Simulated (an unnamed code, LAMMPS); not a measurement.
# Liquid Al2O3 at 3000 K (125 atoms): cheaper and dearer calculations compared

Aim: see how far forces, energy, pressure and gap of liquid Al2O3 at 3000 K (125 atoms) move when the settings change, and what each change costs. A setting counts as converged where the r.m.s. difference of forces stays under 1 % of the r.m.s. force.

Main program and level: unnamed code; Kohn-Sham DFT, PBE, PAW (set soft_2), plane waves.

**1. The starting structure**

The cell holds 125 atoms: 50 Al and 75 O. Cell: a = 11.504 Å, b = 11.504 Å, c = 11.504 Å, α = 90.0°, β = 90.0°, γ = 90.0°. 125 atoms (50 Al, 75 O) placed at random at 2.78 g/cm³, melted at 4500 K for 20 ps at fixed volume with the Morse and Coulomb pair potential with partial charges (Pedone, Malavasi, Menziani, Cormack and Segre, J. Phys. Chem. B 110, 11780 (2006)). Snapshot at the end of a hold of 20 ps at 3000 K and fixed volume.

Before any run, some limits are plain. The starting topology of bonds comes from the classical model, and needn't be the one that DFT or experiment would give. Only the Γ point is sampled, in a cell whose shortest periodic width is 12 Å.

**2. Making the structure**

A classical potential makes the cell.

This step: classical MD, Morse and Coulomb pair potential with partial charges (Pedone, Malavasi, Menziani, Cormack and Segre, J. Phys. Chem. B 110, 11780 (2006)) (LAMMPS 22 Jul 2025 - Update 4).

Input file in.lmp:

```
# melt-quench of Al50O75
units metal
atom_style charge
boundary p p p
region box block 0 11.5042 0 11.5042 0 11.5042
create_box 2 box
mass 1 26.9815   # Al
mass 2 15.9990   # O
create_atoms 1 random 50 521 NULL overlap 1.5 maxtry 2000
create_atoms 2 random 75 528 NULL overlap 1.5 maxtry 2000
pair_style hybrid/overlay pedone 5.5 coul/long 8.0
pair_coeff * * coul/long
pair_coeff 1 2 pedone 0.361581 1.900442 2.164818 0.9   # Al-O
pair_coeff 2 2 pedone 0.042395 1.379316 3.618701 22   # O-O
set type 1 charge 1.8
set type 2 charge -1.2
kspace_style pppm 1.0e-4
neigh_modify delay 0 every 1 check yes
thermo_style custom step time temp pe press density
thermo_modify norm yes
timestep 0.002
thermo 100
min_style cg
minimize 1e-4 1e-4 200 2000
reset_timestep 0
velocity all create 4500 522 mom yes dist gaussian
fix lim all nve/limit 0.05
fix lan all langevin 4500 4500 0.2 523 zero yes
thermo 500
run 1000 post no
unfix lim
unfix lan
thermo 1666
fix md all nvt temp 4500 4500 0.2
run 10000 post no
unfix md
thermo 1666
fix md all nvt temp 4500 3000 0.2
run 5000 post no
unfix md
compute msd all msd com yes
thermo 2500
fix md all nvt temp 3000 3000 0.2
run 10000 post no
print "== T3000: mean square displacement over the hold $(c_msd[4]:%.2f) A^2"
unfix md
uncompute msd
write_dump all custom T3000.dump id type xs ys zs modify sort id
```

Launch:

```sh
lmp -in in.lmp -log none -nocite
```

Numbers of over 12 decimals in the logs are rounded to 6 here.

Output:

```text
LAMMPS (22 Jul 2025 - Update 4)
Created orthogonal box = (0 0 0) to (11.5042 11.5042 11.5042)
Created 50 atoms
Created 75 atoms
PPPM initialization ...
  G vector (1/distance) = 0.37727108
  grid = 12 12 12
  estimated relative force accuracy = 6.8064845e-05
   Step          Time           Temp          PotEng         Press         Density
         0   0              0             -1.6153858      619166.26      2.7800309
        77   0.154          0             -13.392834     -66613.874      2.7800309
Minimization stats:
  Stopping criterion = energy tolerance
  Energy initial, next-to-last, final =
     -1.61538579816619  -13.3917275305446  -13.3928335230634
  Force two-norm initial, final = 346.32376 1.9086826
  Iterations, force evaluations = 77 103
   Step          Time           Temp          PotEng         Press         Density
         0   0              4500          -13.392834     -16014.09       2.7800309
       500   1              2085.3393     -13.131749     -61330.027      2.7800309
      1000   2              2226.7237     -13.169682     -71050.974      2.7800309
   Step          Time           Temp          PotEng         Press         Density
      1000   2              2226.7237     -13.169682     -71050.974      2.7800309
      1666   3.332          4805.5973     -12.648486      6032.7655      2.7800309
      3332   6.664          4237.2468     -12.776573      19716.466      2.7800309
      4998   9.996          4536.1825     -12.678673     -27791.931      2.7800309
      6664   13.328         4611.22       -12.778305     -18363.772      2.7800309
      8330   16.66          4712.7688     -12.805614      22873.712      2.7800309
      9996   19.992         4530.7133     -12.725378     -55178.52       2.7800309
[... 1 line left out ...]
   Step          Time           Temp          PotEng         Press         Density
[... 5 lines left out ...]
   Step          Time           Temp          PotEng         Press         Density
[... 2 lines left out ...]
     20000   40             2810.8429     -12.95544      -31927.07       2.7800309
     22500   45             3144.6636     -12.969853     -38477.948      2.7800309
     25000   50             3399.2607     -12.984542     -56201.723      2.7800309
     26000   52             2841.8266     -12.910899     -15580.287      2.7800309
== T3000: mean square displacement over the hold 81.29 A^2
```

**3. Plane-wave single point**

This run is the reference for what follows, at a cutoff of 420 eV.

Input file input.yaml:

```yaml
crystal:
  lattice:
    - [11.5042, 0.0, 0.0]
    - [0.0, 11.5042, 0.0]
    - [0.0, 0.0, 11.5042]
  atoms:
    - { symbol: Al, position: [0.65314, 0.68192, 0.29885] }
    - { symbol: Al, position: [0.29172, 0.14787, 0.0689] }
    - { symbol: Al, position: [0.56479, 0.24481, 0.11391] }
    - { symbol: Al, position: [0.3264, 0.33653, 0.8605] }
    - { symbol: Al, position: [0.32333, 0.02505, 0.31852] }
    - { symbol: Al, position: [0.56026, 0.95582, 0.6681] }
    - { symbol: Al, position: [0.11434, 0.47586, 0.91781] }
    - { symbol: Al, position: [0.5233, 0.18764, 0.47486] }
    - { symbol: Al, position: [0.26853, 0.71807, 0.35121] }
    - { symbol: Al, position: [0.19734, 0.5168, 0.43873] }
    - { symbol: Al, position: [0.70446, 0.15392, 0.66443] }
    - { symbol: Al, position: [0.04536, 0.93824, 0.43875] }
    - { symbol: Al, position: [0.74004, 0.10474, 0.93837] }
    - { symbol: Al, position: [0.71468, 0.9309, 0.09532] }
    - { symbol: Al, position: [0.79903, 0.83618, 0.71672] }
    - { symbol: Al, position: [0.7435, 0.30037, 0.48188] }
    - { symbol: Al, position: [0.3755, 0.63691, 0.87434] }
    - { symbol: Al, position: [0.37701, 0.74749, 0.07491] }
    - { symbol: Al, position: [0.07982, 0.4217, 0.22274] }
    - { symbol: Al, position: [0.18982, 0.02194, 0.8991] }
    - { symbol: Al, position: [0.44512, 0.43453, 0.08796] }
    - { symbol: Al, position: [0.46097, 0.03497, 0.98128] }
    - { symbol: Al, position: [0.55288, 0.84038, 0.89336] }
    - { symbol: Al, position: [0.23017, 0.28465, 0.44563] }
    - { symbol: Al, position: [0.18837, 0.61031, 0.13941] }
    - { symbol: Al, position: [0.01331, 0.0179, 0.71035] }
    - { symbol: Al, position: [0.18914, 0.61058, 0.70269] }
    - { symbol: Al, position: [0.9497, 0.19376, 0.53548] }
    - { symbol: Al, position: [0.04784, 0.39386, 0.59794] }
    - { symbol: Al, position: [0.79056, 0.12901, 0.30918] }
    - { symbol: Al, position: [0.59425, 0.9755, 0.29512] }
    - { symbol: Al, position: [0.53247, 0.41478, 0.58466] }
    [... 87 atom lines left out ...]
    - { symbol: O, position: [0.85147, 0.22006, 0.42916] }
    - { symbol: O, position: [0.9932, 0.38366, 0.74502] }
    - { symbol: O, position: [0.7958, 0.70024, 0.78579] }
    - { symbol: O, position: [0.24424, 0.75817, 0.98209] }
    - { symbol: O, position: [0.69987, 0.55409, 0.19427] }
    - { symbol: O, position: [0.82438, 0.69666, 0.27146] }
kpoints:
  mp_grid: { grid: [1, 1, 1] }
hamiltonian:
  xc: pbe
scf:
  occupations: { method: fermi_dirac, width: 0.05 }
output:
  forces: true
  stress: true
  populations: true
  dos:
    method: { smearing: { sigma: 0.1 } }
    de: 0.1
    projected: { site_lists: { Al: [Al], O: [O] } }
  eigenvalues: true
  write_density: true
  write_potential: true
  volumetric_format: npy
  elf: true
```

Launch:

```sh
dft run input.yaml --threads 8 --pin off --max-ram 15872MiB --backend cpu --events-out ev --progress --plain --runs-dir out
```

Output:

```text
Engine: dft, aarch64-unknown-linux-gnu
Pseudopotentials: kind: paw
Pseudopotential: Al, paw, valence charge 3, recommended cutoff 420 eV (normal), Al.paw
Pseudopotential: O, paw, valence charge 6, recommended cutoff 420 eV (normal), O.paw
[... 5 lines on functional and potentials left out ...]
Crystal: 125 atoms, lattice volume = 1522.542 Å³
Basis set: ecut = 420 eV, 29711 PW (Γ), exchange–correlation on 160×160×160 points (8 copies of the dense FFT grid, shifted against one another)
Bands: 425, of which v1, the nominal top of the filled ones, is band 300 counted from 1 (299 counted from 0)
Symmetry: 1 space group operations
Space group: P1 (ITA 1), of the structure as read, at distance tolerance 1.2e-4 Å
k-points: 1
[... 5 lines on functional and potentials left out ...]
Initial density: superposition of atomic densities (neutral atoms: chi_scale 0, normalization atom), corrected by the library's trained network
Initial wavefunctions: pseudopotential atomic-orbital guess
Functional: x = pbe(κ = 0.804, μ = 0.219515), c = pbe(β = 0.066725)
SCF iter   1: F=—  HF=-69516.590329 eV  |F-HF|=—  |Δ(HF+E_count)|=         —  Δρ=4.74e-3  dr2=5.60e-1  ethr=1.77e-3  ⟨swp⟩=6.0  Hψ=1907  notcnv=0  defer=43
preconditioner: auto → Resta (q_TF=auto, 2.336 Å⁻¹)  ε∞=3.7  [insulator: Δε(μ)=0.844 eV  Ē_g=14.073 eV  σ=0.050 eV  W_gap=1.00  n_scr=340 (ndim 8)  ℏωp=23.3 eV  f_vac=0.054  D(μ)=0.02/eV (n_scr^D=0)  ε∞_Penn≈3.7]
SCF iter   2: F=—  HF=-69516.503584 eV  |F-HF|=—  |Δ(HF+E_count)|=   8.67e-2  Δρ=2.74e-3  dr2=1.22e-1  ethr=9.33e-5  ⟨swp⟩=3.0  Hψ=753  notcnv=0  defer=120
SCF iter   3: F=—  HF=-69516.493910 eV  |F-HF|=—  |Δ(HF+E_count)|=   9.67e-3  Δρ=1.24e-3  dr2=4.65e-2  ethr=2.04e-5  ⟨swp⟩=2.0  Hψ=558  notcnv=0  defer=120
SCF iter   4: F=—  HF=-69516.491985 eV  |F-HF|=—  |Δ(HF+E_count)|=   1.93e-3  Δρ=8.27e-4  dr2=1.10e-2  ethr=7.74e-6  ⟨swp⟩=2.0  Hψ=535  notcnv=0  defer=120
SCF iter   5: F=—  HF=-69516.490996 eV  |F-HF|=—  |Δ(HF+E_count)|=   9.89e-4  Δρ=3.34e-4  dr2=1.89e-3  ethr=1.84e-6  ⟨swp⟩=2.0  Hψ=726  notcnv=0  defer=115
SCF iter   6: F=—  HF=-69516.491357 eV  |F-HF|=—  |Δ(HF+E_count)|=   3.61e-4  Δρ=2.13e-4  dr2=6.69e-4  ethr=3.14e-7  ⟨swp⟩=2.0  Hψ=549  notcnv=0  defer=115
SCF iter   7: F=—  HF=-69516.491358 eV  |F-HF|=—  |Δ(HF+E_count)|=   1.08e-6  Δρ=4.83e-5  dr2=4.33e-5  ethr=1.11e-7  ⟨swp⟩=2.0  Hψ=543  notcnv=0  defer=115
SCF iter   8: F=—  HF=-69516.491292 eV  |F-HF|=—  |Δ(HF+E_count)|=   6.56e-5  Δρ=4.04e-5  dr2=2.49e-5  ethr=7.21e-9  ⟨swp⟩=2.0  Hψ=611  notcnv=0  defer=115
SCF iter   9: F=—  HF=-69516.491298 eV  |F-HF|=—  |Δ(HF+E_count)|=   5.33e-6  Δρ=1.25e-5  dr2=2.71e-6  ethr=4.15e-9  ⟨swp⟩=2.0  Hψ=558  notcnv=0  defer=115
SCF iter  10: F=—  HF=-69516.491299 eV  |F-HF|=—  |Δ(HF+E_count)|=   1.64e-6  Δρ=8.25e-6  dr2=9.99e-7  ethr=4.52e-10  ⟨swp⟩=2.0  Hψ=600  notcnv=0  defer=115
SCF iter  11: F=—  HF=-69516.491300 eV  |F-HF|=—  |Δ(HF+E_count)|=   1.98e-7  Δρ=3.10e-6  dr2=1.51e-7  ethr=1.67e-10  ⟨swp⟩=2.0  Hψ=544  notcnv=0  defer=115
SCF iter  12: F=-69516.491300 eV  HF=-69516.491300 eV  |F-HF|=3.67e-9  |Δ(HF+E_count)|=   1.18e-7  Δρ=1.56e-6  dr2=3.81e-8  ethr=1.67e-11  ⟨swp⟩=19.0  Hψ=3462  notcnv=0
SCF 1 converged in 12 iterations: F = -69516.491300 eV  dr2 = 3.81e-8
  greatest PAW one-centre occupation: 0.876 electrons in one spin orbital (limit 2), on the O atom at site 96 (counted from 0), in its partial waves of l = 0
SCF converged after 12 iterations
Free energy (F): -69516.491300 eV
Harris-Foulkes:  -69516.491300 eV  (|F-HF|=3.67e-9)
Internal energy: -69516.486802 eV  (E = F + TS)
E sigma→0 (E₀):  -69516.489051 eV
Entropy (-TS):   -0.004497 eV (-0.036 meV/atom)
Fermi energy:    5.779939 eV
--- Per-component energies (eV) ---
  E_band       = -1396.671472
  E_kinetic    = 14597.480378
  E_local      = -36135.304854  (includes V_loc(G=0)·N_el)
  E_nonlocal   = 4110.101164
  E_hartree    = 13770.299108
  E_xc         = -7585.366838
  E_vxc        = -8591.738870  (∫ρ·V_xc dr)
  E_paw        = -35275.614708  (= ΣΔE_a)
  E_vpaw       = -2917.980010  (= ΣTr[D̂ρ^β])
  E_aug_tail   = 0.187593  (compensation charges beyond the density's cutoff)
  E_ewald      = -22998.268645
  E_smearing   = -0.004497  (= −TS)
  E_closure    = -0.000000  (closes the sum)
  Σ components = -69516.491300   (vs F -69516.491300, Δ=0.00e0)
--- Forces (eV/Å), atoms counted from 1 ---
  atom   1  Al     1.20450486     1.40647854    -3.21359904
  atom   2  Al    -1.17241747     2.96667590     0.34773179
  atom   3  Al     1.33362558    -3.41711754     0.10924181
  atom   4  Al    -2.77978069     3.88170029     3.38344612
  atom   5  Al    -0.25521254    -2.53431075     1.64931876
  atom   6  Al    -8.16073292    -1.48348812     0.29034128
  atom   7  Al    -0.65698297     1.60572911    -1.65694130
  atom   8  Al     1.58020381    -0.34818588    -2.24881344
  atom   9  Al     0.58282708     4.22922690     6.04318122
  atom  10  Al    -1.85385688     1.21335325     1.13830788
  atom  11  Al    -1.75280884     1.18035905     1.17900892
  atom  12  Al     2.16148943     7.19811091     1.55297469
  atom  13  Al    -2.12677937    -0.18719593     0.25100624
  atom  14  Al    -0.19389941    -0.15823649     3.53160139
[...]
atom 124  O     -0.51187935    -1.29171795     0.04420363
  atom 125  O      1.96010513    -0.26674386    -0.34001832
  max |Σ_I F_I| component: 1.74e-4 eV/Å
--- Stress (GPa, compression-positive) ---
        7.172986       1.740566       2.663385
        1.740566       7.290397      -0.409663
        2.663392      -0.409659       9.385655
  P = ⅓ Tr σ = 7.9497 GPa (79.497 kbar)
--- Band table (eV) ---
  k-point 0: bands = ["-16.0494", "-15.7377", "-15.3468", "-15.3163", [... 409 levels ...], "14.3955", "14.4140", "14.4216", "14.4905", "14.5259", "14.6322", "14.6603", "14.6825", "14.7579", "14.7786", "14.8241", "14.8557"]
--- Löwdin populations: 125 sites ---
  site symbol       q [e]
     0     Al      1.6737
     1     Al      1.6912
     2     Al      1.6613
[...]
124      O      6.7755
  spilling = 0.009026 (of n_electrons = 600.000000)
```

The job ended after 18 s (8 threads of Arm Neoverse V2, shared host; peak memory 2 GiB).

Reading the cycles: dr2 is the Hartree energy of the density residual (eV), the measure of convergence; HF is the Harris–Foulkes estimate of the energy, which meets the free energy F at convergence.

The run gave:

```yaml
free_energy: -69516.4913 eV
free_energy_per_atom: -556.1319 eV/atom
scf_cycles: 12
pressure: 7.95 GPa
r_m_s_force_component: 2.953 eV/Å
longest_force: 13.82 eV/Å
fermi_energy: 5.78 eV
spacing_of_highest_filled_and_lowest_empty_level: 0.5735 eV
spilling_of_the_projection: 0.009026
```

The r.m.s. force component of 3.0 eV/Å and the pressure of 7.9 GPa set the scale for the differences below.

**4. Cutoff 600 eV**

The basis is enlarged, to see how much basis error the reference still holds. It goes from 420 to 600 eV.

input.yaml, the sections that differ from step 3:

```yaml
output:
  forces: true
  stress: true
  populations: true
  dos:
    method: { smearing: { sigma: 0.15 } }
    de: 0.1
    projected: { site_lists: { Al: [Al], O: [O] } }
  eigenvalues: true
basis:
  ecutwfc: "600 eV"
# crystal, kpoints, hamiltonian, scf: as in step 3
```

Output:

```text
[...]
Crystal: 125 atoms, lattice volume = 1522.542 Å³
Basis set: ecut = 600 eV, 50685 PW (Γ), exchange–correlation on 192×192×192 points (8 copies of the dense FFT grid, shifted against one another)
Bands: 425, of which v1, the nominal top of the filled ones, is band 300 counted from 1 (299 counted from 0)
Symmetry: 1 space group operations
[...]
k-points: 1
[...]
SCF iter   1: F=—  HF=-69517.056076 eV  |F-HF|=—  |Δ(HF+E_count)|=         —  Δρ=4.82e-3  dr2=5.63e-1  ethr=1.77e-3  ⟨swp⟩=6.0  Hψ=1907  notcnv=0  defer=46
[...]
SCF iter  11: F=—  HF=-69516.950925 eV  |F-HF|=—  |Δ(HF+E_count)|=   2.02e-7  Δρ=3.05e-6  dr2=1.47e-7  ethr=1.67e-10  ⟨swp⟩=2.0  Hψ=544  notcnv=0  defer=115
SCF iter  12: F=-69516.950925 eV  HF=-69516.950925 eV  |F-HF|=2.79e-9  |Δ(HF+E_count)|=   1.35e-7  Δρ=1.71e-6  dr2=4.43e-8  ethr=1.67e-11  ⟨swp⟩=15.0  Hψ=2361  notcnv=0
SCF 1 converged in 12 iterations: F = -69516.950925 eV  dr2 = 4.43e-8
[...]
SCF converged after 12 iterations
Free energy (F): -69516.950925 eV
[...]
Internal energy: -69516.946455 eV  (E = F + TS)
E sigma→0 (E₀):  -69516.948690 eV
Entropy (-TS):   -0.004470 eV (-0.036 meV/atom)
Fermi energy:    5.780274 eV
[...]
Σ components = -69516.950925   (vs F -69516.950925, Δ=0.00e0)
--- Forces (eV/Å), atoms counted from 1 ---
  atom   1  Al     1.20502922     1.40622360    -3.21346459
  atom   2  Al    -1.17210861     2.96668790     0.34673057
  atom   3  Al     1.33342111    -3.41783512     0.10967362
  atom   4  Al    -2.77943541     3.88182199     3.38412092
[...]
atom 125  O      1.96061673    -0.26607507    -0.33950255
  max |Σ_I F_I| component: 9.06e-5 eV/Å
--- Stress (GPa, compression-positive) ---
        7.187641       1.741364       2.663472
        1.741363       7.302086      -0.408753
        2.663479      -0.408749       9.396004
  P = ⅓ Tr σ = 7.9619 GPa (79.619 kbar)
--- Band table (eV) ---
[...]
--- Löwdin populations: 125 sites ---
  site symbol       q [e]
     0     Al      1.6744
     1     Al      1.6919
     2     Al      1.6620
[...]
124      O      6.7747
  spilling = 0.009074 (of n_electrons = 600.000000)
```

Run time: 27 s. Hardware: 8 threads; peak memory 3.2 GiB; 3.4 min of CPU time.

Forces differ from the reference by 0.85 meV/Å r.m.s., 0.029 % of their size, well within a tolerance of 1 %; the energy by -3.7 meV/atom. It took 27 s and 12 cycles; the reference's time can't be set against it, since the two runs asked for unlike analyses.

**5. Dispersion D3(BJ)**

Semilocal functionals miss long-range dispersion, so a term for it is added. Such a term doesn't depend on the density, so the levels stay.

This step: Kohn-Sham DFT, PBE+D3(BJ), PAW (set soft_2), plane waves (unnamed code).

input.yaml, the sections that differ from step 4:

```yaml
hamiltonian:
  xc: pbe
  dispersion: d3bj
output:
  forces: true
  stress: true
  populations: intrinsic
  dos:
    method: { smearing: { sigma: 0.08 } }
    de: 0.1
    projected: { site_lists: { Al: [Al], O: [O] } }
  eigenvalues: true
# crystal, kpoints, scf: as in step 4
# basis: removed
```

Output:

```text
[...]
Crystal: 125 atoms, lattice volume = 1522.542 Å³
Basis set: ecut = 420 eV, 29711 PW (Γ), exchange–correlation on 160×160×160 points (8 copies of the dense FFT grid, shifted against one another)
Bands: 425, of which v1, the nominal top of the filled ones, is band 300 counted from 1 (299 counted from 0)
Symmetry: 1 space group operations
[...]
k-points: 1
[...]
SCF iter   1: F=—  HF=-69537.099978 eV  |F-HF|=—  |Δ(HF+E_count)|=         —  Δρ=4.74e-3  dr2=5.60e-1  ethr=1.77e-3  ⟨swp⟩=6.0  Hψ=1907  notcnv=0  defer=43
[...]
SCF iter  11: F=—  HF=-69537.000948 eV  |F-HF|=—  |Δ(HF+E_count)|=   1.98e-7  Δρ=3.10e-6  dr2=1.51e-7  ethr=1.67e-10  ⟨swp⟩=2.0  Hψ=544  notcnv=0  defer=115
SCF iter  12: F=-69537.000949 eV  HF=-69537.000949 eV  |F-HF|=3.80e-9  |Δ(HF+E_count)|=   1.18e-7  Δρ=1.56e-6  dr2=3.80e-8  ethr=1.67e-11  ⟨swp⟩=15.0  Hψ=2210  notcnv=0
SCF 1 converged in 12 iterations: F = -69537.000949 eV  dr2 = 3.80e-8
[...]
SCF converged after 12 iterations
Free energy (F): -69537.000949 eV
[...]
Internal energy: -69536.996451 eV  (E = F + TS)
E sigma→0 (E₀):  -69536.998700 eV
Entropy (-TS):   -0.004497 eV (-0.036 meV/atom)
Fermi energy:    5.779939 eV
[...]
Σ components = -69537.000949   (vs F -69537.000949, Δ=0.00e0)
--- Forces (eV/Å), atoms counted from 1 ---
  atom   1  Al     1.19985276     1.41898959    -3.19836532
  atom   2  Al    -1.17647659     2.96824212     0.34601093
  atom   3  Al     1.33993551    -3.43803275     0.12187036
  atom   4  Al    -2.78942688     3.87524401     3.36613949
[...]
atom 125  O      1.97058966    -0.25696076    -0.33564594
  max |Σ_I F_I| component: 1.81e-4 eV/Å
--- Stress (GPa, compression-positive) ---
        4.948878       1.744432       2.662329
        1.744431       5.055462      -0.411177
        2.662336      -0.411173       7.141779
  P = ⅓ Tr σ = 5.7154 GPa (57.154 kbar)
--- Band table (eV) ---
[...]
--- intrinsic populations: 125 sites ---
  site symbol       q [e]
     0     Al      1.6840
     1     Al      1.6998
     2     Al      1.6706
[...]
124      O      6.8392
  spilling = 0.000000 (of n_electrons = 600.000000)
```

The job ended after 17 s (8 threads; peak memory 2 GiB; 2.1 min of CPU time).

Forces differ from the reference by 6.8 meV/Å r.m.s., 0.23 % of their size; the pressure by -2.2 GPa.

(Part 1 of 3 ends here.)

[Logs are printed without paths, hosts, clocks, repeated set-up lines and the standing remarks that a program may print on its own settings, such as how far it seeks lower states.]

[Hosts, paths, dates, database ids (printed as entryN), source tags and the programs' standing remarks are cut or masked in the printed files.]
